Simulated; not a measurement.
# What other settings do to the phonons of YbSb (Fm-3m)

Which inputs matter for the phonons of YbSb (Fm-3m), and which break the run?

Calculated with an electronic-structure code; DFT PBEsol, scalar-relativistic, plane waves, PAW.

### Step 1. The starting structure

Symmetry: Fm-3m, No. 225, cubic system. Conventional cell: a = 6.105 Å, b = 6.105 Å, c = 6.105 Å, α = 90.00°, β = 90.00°, γ = 90.00°. Nearest to Yb lie 6 Sb at 3.05 Å. Nearest to Sb lie 6 Yb at 3.05 Å. Farther neighbours are not listed.

### Step 2. Linear response at the zone centre

The cell comes from relaxations at this level that are not shown. The zone centre comes first: it holds the modes that light can see, as far as symmetry allows. No field response is asked, since the mesh shows no gap.

Input file input.yaml:

```yaml
crystal:
  lattice:
    - [0.0, 3.0522995961, 3.0522995961]
    - [3.0522995961, 0.0, 3.0522995961]
    - [3.0522995961, 3.0522995961, 0.0]
  atoms:
    - { symbol: Yb, position: [0.0, 0.0, 0.0] }
    - { symbol: Sb, position: [0.5, 0.5, 0.5] }
kpoints:
  mp_grid: { grid: [12, 12, 12] }
hamiltonian:
  xc: pbesol
scf:
  occupations: { method: methfessel_paxton, width: 0.2 }
output:
  eigenvalues: true
phonons:
  method: dfpt
```

On the command line:

```sh
$ dft run input.yaml --threads 4 --pin off --max-ram 14336MiB --backend cpu --events-out ev --progress --plain --runs-dir out
```

Numbers of over 12 decimals in the logs are rounded to 6 here.

The log of the run:

```text
Engine: dft, x86_64-unknown-linux-gnu
Pseudopotentials: kind: paw
Pseudopotential: Yb, paw, valence charge 24, recommended cutoff 420 eV (normal), Yb.paw
Pseudopotential: Sb, paw, valence charge 15, recommended cutoff 420 eV (normal), Sb.paw
Functional definition: PBEsol
  exchange = pbesol_x
  correlation = pbesol_c
Crystal: 2 atoms, lattice volume = 56.874 Å³
Basis set: ecut = 420 eV, 1139 PW (Γ), exchange–correlation on 60×60×60 points (8 copies of the dense FFT grid, shifted against one another)
Bands: 24, of which v1, the nominal top of the filled ones, is band 20 counted from 1 (19 counted from 0)
Symmetry: 48 space group operations
k-points: 163 of 1728 (irreducible under 8 space group operations, time reversal used)
Non-local potential: Yb, projectors of the file, l = 0: 3, l = 1: 2, l = 2: 2, l = 3: 3
Non-local potential: Sb, projectors of the file, l = 0: 2, l = 1: 2, l = 2: 2, l = 3: 2
PAW form: soft (Blöchl's): semilocal exchange-correlation on the pseudo side does not see the compensation charge
PAW frozen core: Yb, regenerated for the run's functional, and the local potential with it (the file was generated under x = pbe(κ = 0.804, μ = 0.219515), c = pbe(β = 0.066725))
PAW frozen core: Sb, regenerated for the run's functional, and the local potential with it (the file was generated under x = pbe(κ = 0.804, μ = 0.219515), c = pbe(β = 0.066725))
PAW one-centre angular grid: Yb, 590 points (default); XC on 64 Gauss nodes
PAW one-centre angular grid: Sb, 590 points (default); XC on 64 Gauss nodes
Initial density: superposition of atomic densities (chi_scale 0.1, normalization cell)
Initial wavefunctions: pseudopotential atomic-orbital guess
Functional: x = pbesol(κ = 0.804, μ = 0.123457), c = pbesol(β = 0.046)
SCF iter   1: F=—  HF=-20086.609516 eV  |F-HF|=—  |Δ(HF+E_count)|=         —  Δρ=8.33e-2  dr2=3.99e0  ethr=3.10e-3  ⟨swp⟩=4.9  Hψ=15850  notcnv=0
preconditioner: auto → Kerker (q_TF=auto, 2.562 Å⁻¹)  [metal: Δε(μ)=0.005 eV  Ē_g=15.733 eV  σ=0.200 eV  W_gap=0.02  n_scr=14 (ndim 8)  ℏωp=30.0 eV  f_vac=0.000  D(μ)=20.13/eV (n_scr^D=530)]
SCF iter   2: F=—  HF=-20086.343816 eV  |F-HF|=—  |Δ(HF+E_count)|=   2.66e-1  S|Δr|=    0.00e0  Δρ=3.05e-2  dr2=6.52e-1  ethr=3.10e-3  ⟨swp⟩=2.1  Hψ=5758  notcnv=0
SCF iter   3: F=—  HF=-20086.278257 eV  |F-HF|=—  |Δ(HF+E_count)|=   6.56e-2  S|Δr|=    0.00e0  Δρ=5.31e-3  dr2=2.09e-2  ethr=1.67e-3  ⟨swp⟩=1.4  Hψ=4269  notcnv=0
SCF iter   4: F=—  HF=-20086.281908 eV  |F-HF|=—  |Δ(HF+E_count)|=   3.65e-3  S|Δr|=    0.00e0  Δρ=4.75e-3  dr2=1.02e-2  ethr=5.35e-5  ⟨swp⟩=2.3  Hψ=7975  notcnv=0
SCF iter   5: F=—  HF=-20086.283218 eV  |F-HF|=—  |Δ(HF+E_count)|=   1.31e-3  S|Δr|=    0.00e0  Δρ=2.56e-3  dr2=4.41e-3  ethr=2.62e-5  ⟨swp⟩=2.0  Hψ=5138  notcnv=0
SCF iter   6: F=—  HF=-20086.283146 eV  |F-HF|=—  |Δ(HF+E_count)|=   7.19e-5  S|Δr|=    0.00e0  Δρ=1.57e-3  dr2=1.43e-3  ethr=1.13e-5  ⟨swp⟩=2.3  Hψ=4884  notcnv=0
SCF iter   7: F=—  HF=-20086.283080 eV  |F-HF|=—  |Δ(HF+E_count)|=   6.65e-5  S|Δr|=    0.00e0  Δρ=1.10e-3  dr2=7.41e-4  ethr=3.66e-6  ⟨swp⟩=1.0  Hψ=3912  notcnv=0
SCF iter   8: F=—  HF=-20086.283038 eV  |F-HF|=—  |Δ(HF+E_count)|=   4.18e-5  S|Δr|=    0.00e0  Δρ=3.81e-4  dr2=8.89e-5  ethr=1.90e-6  ⟨swp⟩=1.0  Hψ=3912  notcnv=0
SCF iter   9: F=—  HF=-20086.283030 eV  |F-HF|=—  |Δ(HF+E_count)|=   7.89e-6  S|Δr|=    0.00e0  Δρ=7.99e-5  dr2=3.60e-6  ethr=2.28e-7  ⟨swp⟩=1.2  Hψ=4222  notcnv=0
SCF iter  10: F=—  HF=-20086.283032 eV  |F-HF|=—  |Δ(HF+E_count)|=   2.03e-6  S|Δr|=    0.00e0  Δρ=2.11e-5  dr2=2.87e-7  ethr=9.24e-9  ⟨swp⟩=1.5  Hψ=4735  notcnv=0
SCF iter  11: F=—  HF=-20086.283032 eV  |F-HF|=—  |Δ(HF+E_count)|=   2.90e-9  S|Δr|=    0.00e0  Δρ=2.30e-6  dr2=2.36e-9  ethr=7.36e-10  ⟨swp⟩=2.2  Hψ=5633  notcnv=0
SCF iter  12: F=—  HF=-20086.283032 eV  |F-HF|=—  |Δ(HF+E_count)|=  5.09e-11  S|Δr|=    0.00e0  Δρ=7.35e-7  dr2=2.65e-10  ethr=6.05e-12  ⟨swp⟩=2.1  Hψ=7124  notcnv=0
SCF iter  13: F=—  HF=-20086.283032 eV  |F-HF|=—  |Δ(HF+E_count)|=  1.13e-10  S|Δr|=    0.00e0  Δρ=1.58e-7  dr2=9.73e-12  ethr=1.00e-12  ⟨swp⟩=6.0  Hψ=24806  notcnv=0
SCF iter  14: F=-20086.283032 eV  HF=-20086.283032 eV  |F-HF|=7.28e-12  |Δ(HF+E_count)|=  7.28e-12  S|Δr|=    0.00e0  Δρ=6.31e-8  dr2=1.05e-12  ethr=1.00e-12  ⟨swp⟩=6.5  Hψ=20028  notcnv=0
SCF 1 converged in 14 iterations: F = -20086.283032 eV  dr2 = 1.05e-12
  greatest PAW one-centre occupation: 0.997 electrons in one spin orbital (limit 2), on the Yb atom at site 0 (counted from 0), in its partial waves of l = 0
DFPT response loops at Γ: preconditioner auto → Kerker (q_TF=auto, 2.562 Å⁻¹) (partly filled bands, converged f_vac=0.000); β = 1.00, the filter's whole step (`scf.mixing.beta` (0.50) is not read by the response loops under this deck's `scf.mixing.preconditioner`; to damp them name `kerker` or `kerker_dos`, under which they read `scf.mixing.beta`, and type it under 1.00, their step now; both keys bind the ground state too); Broyden in place of MSR1
SCF converged after 14 iterations
Stability not checked: this state was not tested for a lower state beside it, because cold or Methfessel-Paxton smearing, or corrected tetrahedra, fill the levels in a way that the test cannot read (fill_not_monotonic; see scf.lower_state_search)
Free energy (F): -20086.283032 eV
Harris-Foulkes:  -20086.283032 eV  (|F-HF|=7.28e-12)
Internal energy: -20086.385831 eV  (E = F + TS)
E sigma→0 (E₀):  -20086.308732 eV
Entropy (-TS):   0.102799 eV (51.399 meV/atom)
Fermi energy:    11.111367 eV
--- Per-component energies (eV) ---
  E_band       = -113.485938
  E_kinetic    = 569.791762
  E_local      = -7632.933856  (includes V_loc(G=0)·N_el)
  E_nonlocal   = 907.172347
  E_hartree    = 3358.463678
  E_xc         = -302.969721
  E_vxc        = -303.954648  (∫ρ·V_xc dr)
  E_paw        = -11730.645671  (= ΣΔE_a)
  E_vpaw       = -370.488871  (= ΣTr[D̂ρ^β])
  E_aug_tail   = 0.000001  (compensation charges beyond the density's cutoff)
  E_ewald      = -5256.725422
  E_core_change = 1.461051  (= ΣΔE_core)
  E_smearing   = 0.102799  (= −TS)
  E_closure    = -0.000000  (closes the sum)
  Σ components = -20086.283032   (vs F -20086.283032, Δ=0.00e0)
--- Band table (eV; the first three rows and the last of 163) ---
  k-point 0: bands = [... 16 lower, 10.9113, 12.8109, 12.8109, 12.8109, 13.7062, 13.7062, 13.7062, 14.6110]
  k-point 1: bands = [... 16 lower, 10.9114, 12.0647, 12.4144, 12.4144, 13.8792, 13.8792, 13.9583, 15.0567]
  k-point 2: bands = [... 16 lower, 10.9119, 11.2188, 11.8000, 11.8000, 14.0771, 14.1913, 14.1913, 16.0129]
  k-point 162: bands = [... 16 lower, 10.8765, 10.8765, 10.9445, 10.9675, 14.9677, 15.0185, 15.0185, 17.0568]
--- Phonons (Γ-DFPT): 2 representative perturbations + reference, on 163 of 1728 k-points (Σ response iterations 6) ---
  k mesh reduced under 8 symmetry operations, with k and −k counted as one. Each operation leaves every solved perturbation unchanged. A smaller set is not used because it would not reduce the number of displacements times k-points to solve
  ASR residual: 4.757e-5 → 0.000e0 eV/Å²; symmetrization residual: 3.221e-5 eV/Å²
  ASR residual per site (eV/Å²): 8.62e-7 4.76e-5
  Γ frequencies (cm⁻¹): 0.00 0.00 0.00 139.92 139.92 139.92
  non-analytic LO–TO correction: not included (Born effective charges unavailable; polar crystals: no LO–TO splitting at Γ)
```

Run time: 13 s. Hardware: 4 threads of Intel Xeon Platinum 8488C (Sapphire Rapids), shared host; peak memory 1 GiB.

This step gave:

| Property | Result |
| --- | --- |
| volume per atom | 28.44 Å³ |
| gap on the k-mesh | 0 eV |
| sum-rule residual before enforcement | 4.76e-5 eV/Å² |
| point group | m-3m |
| highest optical mode at the zone centre (no LO-TO term) | 139.9 cm⁻¹ |
| lowest optical zone-centre mode | 139.9 cm⁻¹ |

Patterns of degenerate modes are one choice out of their space. Modes at Γ, with each element's share of the kinetic energy:

| mode | frequency (cm⁻¹) | symmetry | Yb % | Sb % |
| --- | --- | --- | --- | --- |
| 1 | 0.0 | acoustic | 59 | 41 |
| 2 | 0.0 | acoustic | 59 | 41 |
| 3 | 0.0 | acoustic | 59 | 41 |
| 4 | 139.9 | T1u | 41 | 59 |
| 5 | 139.9 | T1u | 41 | 59 |
| 6 | 139.9 | T1u | 41 | 59 |

Displacements in mode 6 (139.9 cm⁻¹), the largest set to 1:
```
Yb1  0.00  0.00 -0.70
Sb2  0.00  0.00  1.00
```

Before it was imposed, the acoustic sum rule was missed by 4.8e-5 eV/Å². Small misses are needed for a sound result but don't prove that mesh and cutoff are converged. The lowest optical mode is real, 140 cm⁻¹.

### Step 3. Phonons on a q mesh

Stability and thermal properties need the whole zone. Linear response on a 4×4×4 q mesh gives force constants as far as a supercell of that size would.

input.yaml: that of step 2 with these lines changed.

```diff
@@ -18 +18,8 @@
   method: dfpt
+  qmesh: [4, 4, 4]
+  temperatures: { t_max: 1000, t_step: 50 }
+  qpath:
+    path:
+      - [[0.0, 0.0, 0.0], [0.5, 0.0, 0.5], [0.625, 0.25, 0.625]]
+      - [[0.375, 0.375, 0.75], [0.0, 0.0, 0.0], [0.5, 0.5, 0.5], [0.5, 0.25, 0.75], [0.5, 0.0, 0.5]]
+    npoints: 10
```

The log of the run:

```text
[...]
Crystal: 2 atoms, lattice volume = 56.874 Å³
Basis set: ecut = 420 eV, 1139 PW (Γ), exchange–correlation on 60×60×60 points (8 copies of the dense FFT grid, shifted against one another)
Bands: 24, of which v1, the nominal top of the filled ones, is band 20 counted from 1 (19 counted from 0)
Symmetry: 48 space group operations
k-points: 72 of 1728
[...]
SCF iter   1: F=—  HF=-20086.609504 eV  |F-HF|=—  |Δ(HF+E_count)|=         —  Δρ=8.33e-2  dr2=3.99e0  ethr=3.10e-3  ⟨swp⟩=4.8  Hψ=7000  notcnv=0
[...]
SCF iter  14: F=-20086.283032 eV  HF=-20086.283032 eV  |F-HF|=7.28e-12  |Δ(HF+E_count)|=  3.64e-12  S|Δr|=    0.00e0  Δρ=7.65e-8  dr2=1.97e-12  ethr=1.00e-12  ⟨swp⟩=6.5  Hψ=8834  notcnv=0
SCF 1 converged in 14 iterations: F = -20086.283032 eV  dr2 = 1.97e-12
[...]
phonons: the bands overlap, so this run is a metal and interpolates without the dipole-dipole term. If the crystal is really an insulator or semiconductor, its LO-TO splitting is missing
NSCF: frozen V_eff on 72 k-points
WARN: eigensolver did not converge in 11 slots of this pass, the one above among them; of largest residual over every band (k=51): 1 band(s) unlocked (lowest unlocked band 23, counted from 0; max residual 6.87e-3 eV among the unlocked bands, 6.87e-3 eV over every band); of lowest unlocked band (k=4): band 23
[...]
DFPT response loops at q = (0, 0, 0) (fractional): preconditioner auto → Kerker (q_TF=auto, 2.562 Å⁻¹) (partly filled bands, converged f_vac=0.000); β = 1.00, the filter's whole step (`scf.mixing.beta` (0.50) is not read by the response loops under this deck's `scf.mixing.preconditioner`; to damp them name `kerker` or `kerker_dos`, under which they read `scf.mixing.beta`, and type it under 1.00, their step now; both keys bind the ground state too); Broyden in place of MSR1
[...]
SCF converged after 14 iterations
[...]
Free energy (F): -20086.283032 eV
[...]
Internal energy: -20086.385831 eV  (E = F + TS)
E sigma→0 (E₀):  -20086.308732 eV
Entropy (-TS):   0.102799 eV (51.399 meV/atom)
Fermi energy:    11.111367 eV
[...]
--- Band table (eV; the first three rows and the last of 72) ---
  k-point 0: bands = [... 16 lower, 10.9113, 12.8109, 12.8109, 12.8109, 13.7062, 13.7062, 13.7062, 14.6110]
  k-point 1: bands = [... 16 lower, 10.9114, 12.0647, 12.4144, 12.4144, 13.8792, 13.8792, 13.9583, 15.0567]
  k-point 2: bands = [... 16 lower, 10.9119, 11.2188, 11.8000, 11.8000, 14.0771, 14.1913, 14.1913, 16.0129]
  k-point 71: bands = [... 16 lower, 10.8765, 10.8765, 10.9445, 10.9675, 14.9677, 15.0185, 15.0185, 17.0568]
--- Phonons (Γ-DFPT): 2 representative perturbations + reference (Σ response iterations 6) ---
  ASR residual: 6.672e-5 → 0.000e0 eV/Å²; symmetrization residual: 2.575e-5 eV/Å²
  ASR residual per site (eV/Å²): 2.48e-5 6.67e-5
  Γ frequencies (cm⁻¹): 0.00 0.00 0.00 139.92 139.92 139.92
--- Phonons (arbitrary-q DFPT): 8 irreducible q on the 4×4×4 mesh ---
  q = [0.0000, 0.0000, 0.0000] (star 1, of the zone-centre solve; hermiticity 1.00e-5, symmetrization 5.56e-12): -0.00 -0.00 0.00 139.92 139.92 139.92
  q = [0.0000, 0.0000, 0.2500] (star 8, 2 solved perturbations on 936 of 1728 k-point pairs; hermiticity 1.05e-5, symmetrization 5.57e-12): 51.41 51.41 59.16 128.77 128.77 129.73
[...]
q = [0.0000, 0.2500, 0.2500] (star 6, 4 solved perturbations in 1608 linear systems a pass and spin channel, the states on 510 of 1728 k-point pairs; hermiticity 8.02e-6, symmetrization 9.36e-13): 23.93 23.93 92.66 104.62 140.38 140.38
[...]
sum rule: each row above includes the acoustic sum rule's correction from the zone centre's row sums; it moved no ω² by more than (0.39 cm⁻¹)²
  mesh force constants: q→R imaginary residual 6.49e-18; ASR residual 6.672e-5 → 0.000e0 eV/Å²; symmetrization residual 5.329e-15 eV/Å²
  interpolated dispersion: 62 rows × 6 modes
  density of states and harmonic sums: on the 20×20×20 q-mesh, interpolated from the force constants of a 4×4×4 supercell (no non-analytic term)
  largest difference from the sums on the solved wave vectors: F 1.59e-2 eV, S 1.99e-5 and C_V 4.01e-6 eV/K
  zero-point energy: 0.034650 eV/cell   skipped modes (ω ≤ 0): 3   left out of the sums: 6.25e-5 of the cell's modes: C_V's classical limit lies that fraction below 3 k_B per atom; for a crystal, a wire or a layer, F and S can be off by more, and a phonons.interpolated_qmesh denser along its periods is the remedy for the sampling
```

It took 7 min on 4 threads; peak memory 5.6 GiB.

Numbers from this step:

```
sum-rule residual before enforcement                    : 6.67e-5 eV/Å²
lowest frequency on the path                            : 0 cm⁻¹
highest frequency on the path or at a solved wavevector : 141.6 cm⁻¹
mean frequency                                          : 93.2 cm⁻¹
Debye temperature (second moment)                       : 186 K
logarithmic mean frequency                              : 83.9 cm⁻¹
lowest mode on the q mesh (acoustic modes at Γ apart)   : 23.93 cm⁻¹
zero-point energy per atom                              : 17.32 meV
heat capacity at 300 K                                  : 24.47 J/(mol atoms K)
vibrational entropy at 300 K                            : 47.88 J/(mol atoms K)
```

Frequencies (cm⁻¹) solved at each irreducible wavevector; negative means imaginary. Frequencies by wavevector, by row:

| q in reciprocal lattice units | star | mode 1 | mode 2 | mode 3 | mode 4 | mode 5 | mode 6 |
| --- | --- | --- | --- | --- | --- | --- | --- |
| 0 0 0 | 1 | 0 | 0 | 0 | 139.9 | 139.9 | 139.9 |
| 0 0 0.25 | 8 | 51.4 | 51.4 | 59.2 | 128.8 | 128.8 | 129.7 |
| 0 0 -0.5 | 4 | 88.9 | 88.9 | 98.5 | 104.5 | 104.5 | 105.5 |
| 0 0.25 0.25 | 6 | 23.9 | 23.9 | 92.7 | 104.6 | 140.4 | 140.4 |
| 0 0.25 -0.5 | 24 | 58.6 | 60.4 | 65.3 | 127.5 | 128.2 | 129.8 |
| 0 0.25 -0.25 | 12 | 32.8 | 89 | 95.4 | 102.5 | 104.8 | 140 |
| 0 -0.5 -0.5 | 3 | 38.5 | 38.5 | 48.1 | 139.6 | 139.6 | 141.6 |
| 0.25 -0.5 -0.25 | 6 | 40.3 | 40.3 | 91.5 | 100.2 | 139.9 | 139.9 |

Symmetry leaves 8 wavevectors to solve. The lowest mode among them, the acoustic zeros apart, lies at q = (0, 0.25, 0.25) and is real, 23.9 cm⁻¹.

(Continued in part 2 of 2.)

[Logs are printed without paths, hosts, clocks, repeated set-up lines and the standing remarks that a program may print on its own settings, such as how far it seeks lower states.]

[Hosts, paths, dates, database ids (printed as entryN), source tags and the programs' standing remarks are cut or masked in the printed files.]
